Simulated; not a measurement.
# InAs (F-43m): how G0W0 depends on its starting point, part 2 of 2

How much of the starting functional survives in the G0W0 gap of InAs (F-43m)?

G0W0 on several functionals, plane waves, PAW. Known limits of the many-body steps: not at the basis limit; mesh may overstate the screening; no spin-orbit coupling.

So far. Step 2 (G0W0 on r2SCAN): The gap on the mesh goes from 0.28 eV to 0.48 eV, a correction of +0.20 eV. Between the two edge states, bare exchange in place of the xc potential would open the gap by 4.42 eV, and correlation takes back 4.23 eV.

The database entry behind the starting cell differs from later determinations by our own check (about 0.4 % short), so it need not match the best structure at ambient conditions.

In doubt: masses and optical values from hybrid runs of this build are listed as unsure (steps 3, 4), which bears on the screening that GW takes from such a start.

## (3) G0W0 on HSE06

One-shot GW remembers its start. Another functional's orbitals and levels show by how much.

This step: G0W0 on HSE06, plane waves, PAW.

input.yaml

```yaml
crystal:
  lattice:
    - [0.0, 3.018, 3.018]
    - [3.018, 0.0, 3.018]
    - [3.018, 3.018, 0.0]
  atoms:
    - { symbol: In, position: [0.0, 0.0, 0.0] }
    - { symbol: As, position: [0.25, 0.25, 0.25] }
kpoints:
  mp_grid: { grid: [8, 8, 8] }
hamiltonian:
  xc: hse06
  pseudopotentials: { kind: paw, source: dft }
scf:
  occupations: { method: fixed }
gw:
  n_empty_bands: 493
  ecut_chi: 250
  qp_bands: [v2, c2]
  qp_kpoints: band_edges
  screening: { model: contour_deformation }
```

On the command line:

```
$ dft run input.yaml --threads 3 --pin off --max-ram 92160MiB --backend cuda --events-out ev --progress --plain --runs-dir out --devices 1 --max-vram 13GiB
```

Numbers of over 12 decimals in the logs are rounded to 6 here.

The log of the run:

```text
GPUs: using 1 of 1 available (devices: 1).
[...]
davidson cushion auto → on  (no smearing: the cushion is to keep the highest requested band from converging to the state above it; pin scf.eigensolver.cushion to override)
[...]
GPU FFT provider: cuFFT
GPU libraries: cuBLAS 13.8.2, cuFFT 12.4.0, cuSOLVER 12.3.4
Crystal: 2 atoms, lattice volume = 54.978 Å³
Basis set: ecut = 710 eV, 2397 PW (Γ)
Bands: 22, of which v1, the nominal top of the filled ones, is band 18 counted from 1 (17 counted from 0)
Symmetry: 24 space group operations
[...]
k-points: 29 of 512 (time reversal used)
[...]
GPU buffer pool allocated for 64000 grid points (all kernels)
[...]
SCF iter   1: F=—  HF=-13823.930347 eV  |F-HF|=—  |Δ(HF+E_count)|=         —  Δρ=3.53e-2  dr2=4.70e-1  ethr=1.00e-1  ⟨swp⟩=4.4  Hψ=1675  notcnv=0
[...]
SCF iter   7: F=-13823.841863 eV  HF=-13823.841863 eV  |F-HF|=4.94e-8  |Δ(HF+E_count)|=   1.48e-7  Δρ=7.59e-6  dr2=2.37e-8  ethr=4.91e-10  ⟨swp⟩=4.0  Hψ=2170  notcnv=0
SCF 1 converged in 7 iterations: F = -13823.841863 eV  dr2 = 2.37e-8
[...]
GPU FFT provider: cuFFT
GPU libraries: cuBLAS 13.8.2, cuFFT 12.4.0, cuSOLVER 12.3.4
[...]
GPU buffer pool allocated for 64000 grid points (all kernels)
[...]
Free energy (F): -13829.045790 eV
Frozen-core exchange: fock
[...]
Internal energy: -13829.045790 eV  (E = F + TS)
E sigma→0 (E₀):  -13829.045790 eV
Fermi energy:    8.426035 eV
[...]
--- Band table (eV; the first three rows and the last of 29) ---
  k-point 0: bands = [... 14 lower, -4.6399, 8.4260, 8.4260, 8.4260, 8.9872, 13.0950]
  k-point 1: bands = [... 14 lower, -4.4629, 6.5872, 8.2191, 8.2191, 10.1896, 13.2494]
  k-point 2: bands = [... 14 lower, -3.9751, 4.4972, 7.8050, 7.8050, 10.3934, 13.8601]
  k-point 28: bands = [... 14 lower, -2.3397, 2.2488, 5.1811, 5.2987, 13.4076, 13.5954]
  guard bands above this table: 2 of the run's 22 bands. The solve was not asked for them (output.publish_guard_bands: true or output.eigenvalues: true publishes all)
[...]
0    17      8.4260   -16.3931     0.7107   -15.3316  0.7607     8.0643     8.0753  root
     0    18      8.4260   -16.3931     0.7107   -15.3316  0.7607     8.0643     8.0753  root
     0    19      8.9872   -10.9727    -3.4530   -14.1737  0.7795     8.7378     8.7352  root
     0    20     13.0950    -7.2892    -4.1229   -11.1858  0.7617    12.8713    12.8687  root
     1    17      8.2191   -16.2311     0.7776   -15.1027  0.7595     7.8574     7.8684  root
     1    18      8.2191   -16.2311     0.7776   -15.1027  0.7595     7.8574     7.8684  root
     1    19     10.1896   -10.6242    -3.4354   -13.8102  0.7729     9.9428     9.9401  root
     1    20     13.2494    -7.5869    -4.1702   -11.4913  0.7584    12.9870    12.9836  root
[...]
28    17      5.1811   -15.0105     1.8994   -12.8328  0.7209     4.8959     4.9028  root
    28    18      5.2987   -14.4990     1.7658   -12.4419  0.7254     4.9998     5.0074  root
    28    19     13.4076    -6.7531    -4.1281   -10.5520  0.7531    13.0838    13.0785  root
    28    20     13.5954    -9.2385    -4.7183   -13.6958  0.7321    13.3383    13.3344  root
```

Elapsed: 6 min, on 1 × NVIDIA H100 80GB HBM3 (shared by 6 runs) with 3 threads of AMD EPYC 7R13 (Zen 3), shared host; peak memory 8 GiB.

Numbers from this step:

```
bands summed                                 : 511
RPA ε∞ on this mesh (eigenvalues)            : 19.21, 19.21, 19.21
plane waves in the screening matrix          : 531
q-points in the mesh                         : 512
G0W0 gap on the mesh                         : 0.6599 eV
k of the valence top                         : 0, 0, 0
k of the conduction bottom                   : 0, 0, 0
starting gap on the mesh                     : 0.5612 eV
Z at the valence top                         : 0.7607
Z at the conduction bottom                   : 0.7795
least direct G0W0 gap on the computed points : 0.6599 eV
```

Against the run with 8×8×8 mesh, 493 empty bands, screening to 250 eV, hard PAW files on r2SCAN, the gap moves by +0.18 eV, while the start moved by +0.28 eV.

## (4) G0W0 on PBE0

This step: G0W0 on PBE0, plane waves, PAW.

Changes to input.yaml since step 3:

```diff
@@ -11,3 +11,3 @@
 hamiltonian:
-  xc: hse06
+  xc: pbe0
   pseudopotentials: { kind: paw, source: dft }
```

The log of the run:

```text
GPUs: using 1 of 1 available (devices: 1).
[...]
GPU FFT provider: cuFFT
GPU libraries: cuBLAS 13.8.2, cuFFT 12.4.0, cuSOLVER 12.3.4
Crystal: 2 atoms, lattice volume = 54.978 Å³
Basis set: ecut = 710 eV, 2397 PW (Γ)
Bands: 22, of which v1, the nominal top of the filled ones, is band 18 counted from 1 (17 counted from 0)
Symmetry: 24 space group operations
[...]
k-points: 29 of 512 (time reversal used)
[...]
1    19     10.4462   -10.5673    -3.4116   -13.5487  0.8043    10.0187    10.0161  root
     1    20     13.5935    -7.5617    -4.0557   -11.1266  0.7913    13.1073    13.1027  root
[...]
28    17      4.7812   -15.0184     1.7342   -13.2364  0.7590     4.7333     4.7334  root
    28    18      4.9005   -14.5154     1.6076   -12.8506  0.7628     4.8433     4.8434  root
    28    19     13.7583    -6.7277    -4.0018   -10.1726  0.7879    13.2077    13.2014  root
    28    20     13.9785    -9.2267    -4.5803   -13.3041  0.7695    13.4817    13.4756  root
[key lines of the parts left out:]
Free energy (F): -13828.301052 eV
Fermi energy:    8.124798 eV
```

Wall time 5 min (1 × NVIDIA H100 80GB HBM3 (shared by 6 runs) with 3 threads); peak memory 7.8 GiB; 9.4 min of CPU time.

This step gave:

```
bands summed                                 : 511
RPA ε∞ on this mesh (eigenvalues)            : 10.47, 10.47, 10.47
plane waves in the screening matrix          : 531
G0W0 gap on the mesh                         : 0.8407 eV
k of the valence top                         : 0, 0, 0
k of the conduction bottom                   : 0, 0, 0
starting gap on the mesh                     : 1.078 eV
least direct G0W0 gap on the computed points : 0.8407 eV
```

Against the run with 8×8×8 mesh, 493 empty bands, screening to 250 eV, hard PAW files on HSE06, the gap moves by +0.18 eV, while the start moved by +0.52 eV.

## (5) Side by side

All on the 8×8×8 mesh with 493 empty bands and screening to 250 eV. Times are wall times on 1 × NVIDIA H100 80GB HBM3 (shared by 6 runs) with 3 threads of AMD EPYC 7R13 (Zen 3), shared host, good to a factor of about two.

| start | starting gap (eV) | shift (eV) | G0W0 gap (eV) | RPA ε∞ (harmonic mean) | Z (valence, conduction) | time |
| --- | --- | --- | --- | --- | --- | --- |
| r2SCAN | 0.28 | +0.20 | 0.48 | 77.06 | 0.74, 0.76 | 5.9 min |
| HSE06 | 0.56 | +0.10 | 0.66 | 19.21 | 0.76, 0.78 | 6 min |
| PBE0 | 1.08 | −0.24 | 0.84 | 10.47 | 0.79, 0.81 | 5 min |

How the two edges are built up, in eV (the quasiparticle level is the starting level plus Σx plus Σc less Vxc):

| run | edge | start | Σx | Σc | Vxc | Z | QP |
| --- | --- | --- | --- | --- | --- | --- | --- |
| r2SCAN | valence top | 8.59 | -16.51 | 0.78 | -15.36 | 0.74 | 8.21 |
| r2SCAN | conduction bottom | 8.87 | -11.26 | -3.45 | -14.53 | 0.76 | 8.69 |
| HSE06 | valence top | 8.43 | -16.39 | 0.71 | -15.33 | 0.76 | 8.08 |
| HSE06 | conduction bottom | 8.99 | -10.97 | -3.45 | -14.17 | 0.78 | 8.74 |
| PBE0 | valence top | 8.12 | -16.42 | 0.63 | -15.64 | 0.79 | 7.97 |
| PBE0 | conduction bottom | 9.20 | -10.92 | -3.42 | -13.95 | 0.81 | 8.81 |

For a hybrid start, Vxc holds its share of exact exchange.

## (6) Summary of results

| Property | Result |
| --- | --- |
| G0W0@r2SCAN | 0.48 eV (start 0.28 eV) |
| G0W0@HSE06 | 0.66 eV (start 0.56 eV) |
| G0W0@PBE0 | 0.84 eV (start 1.08 eV) |
| known limits | not at the basis limit; mesh may overstate the screening; no spin-orbit coupling |

In words: The starting gaps span 0.80 eV and the G0W0 gaps 0.36 eV. Between r2SCAN and PBE0, 0.36 eV of the 0.80 eV survives, 46 %. On PBE0 the correction is negative: that start lies above its own G0W0 value. The smallest correction, +0.10 eV, is on HSE06, the start nearest to reproducing itself. Bands and cutoff are finite, so the gap is not at the basis limit. The miss can reach some tenths of an eV and take either sign; the mesh is an error of its own. The program warns that the mesh is coarse for exact exchange, which bears on the hybrid start's gap. For the r2SCAN start: The RPA ε∞ on this mesh reaches over 25; with a narrow direct gap a coarse mesh can overstate it, and the correction is then too small. The many-body steps are scalar-relativistic: spin-orbit coupling is not in them.

[Paths, hosts, dates, memory and timing lines, banners, echoed tables and standing remarks are left out of the program output.]

[Logs are printed without paths, hosts, clocks, repeated set-up lines and the standing remarks that a program may print on its own settings, such as how far it seeks lower states.]

[Runs of the session that timed out or met a known fault of the program may be left out.]

[Cells called generated may have been cut or substituted from an entry of the Crystallography Open Database or the Materials Project.]

[Hosts, paths, dates, database ids (printed as entryN), source tags and the programs' standing remarks are cut or masked in the printed files.]
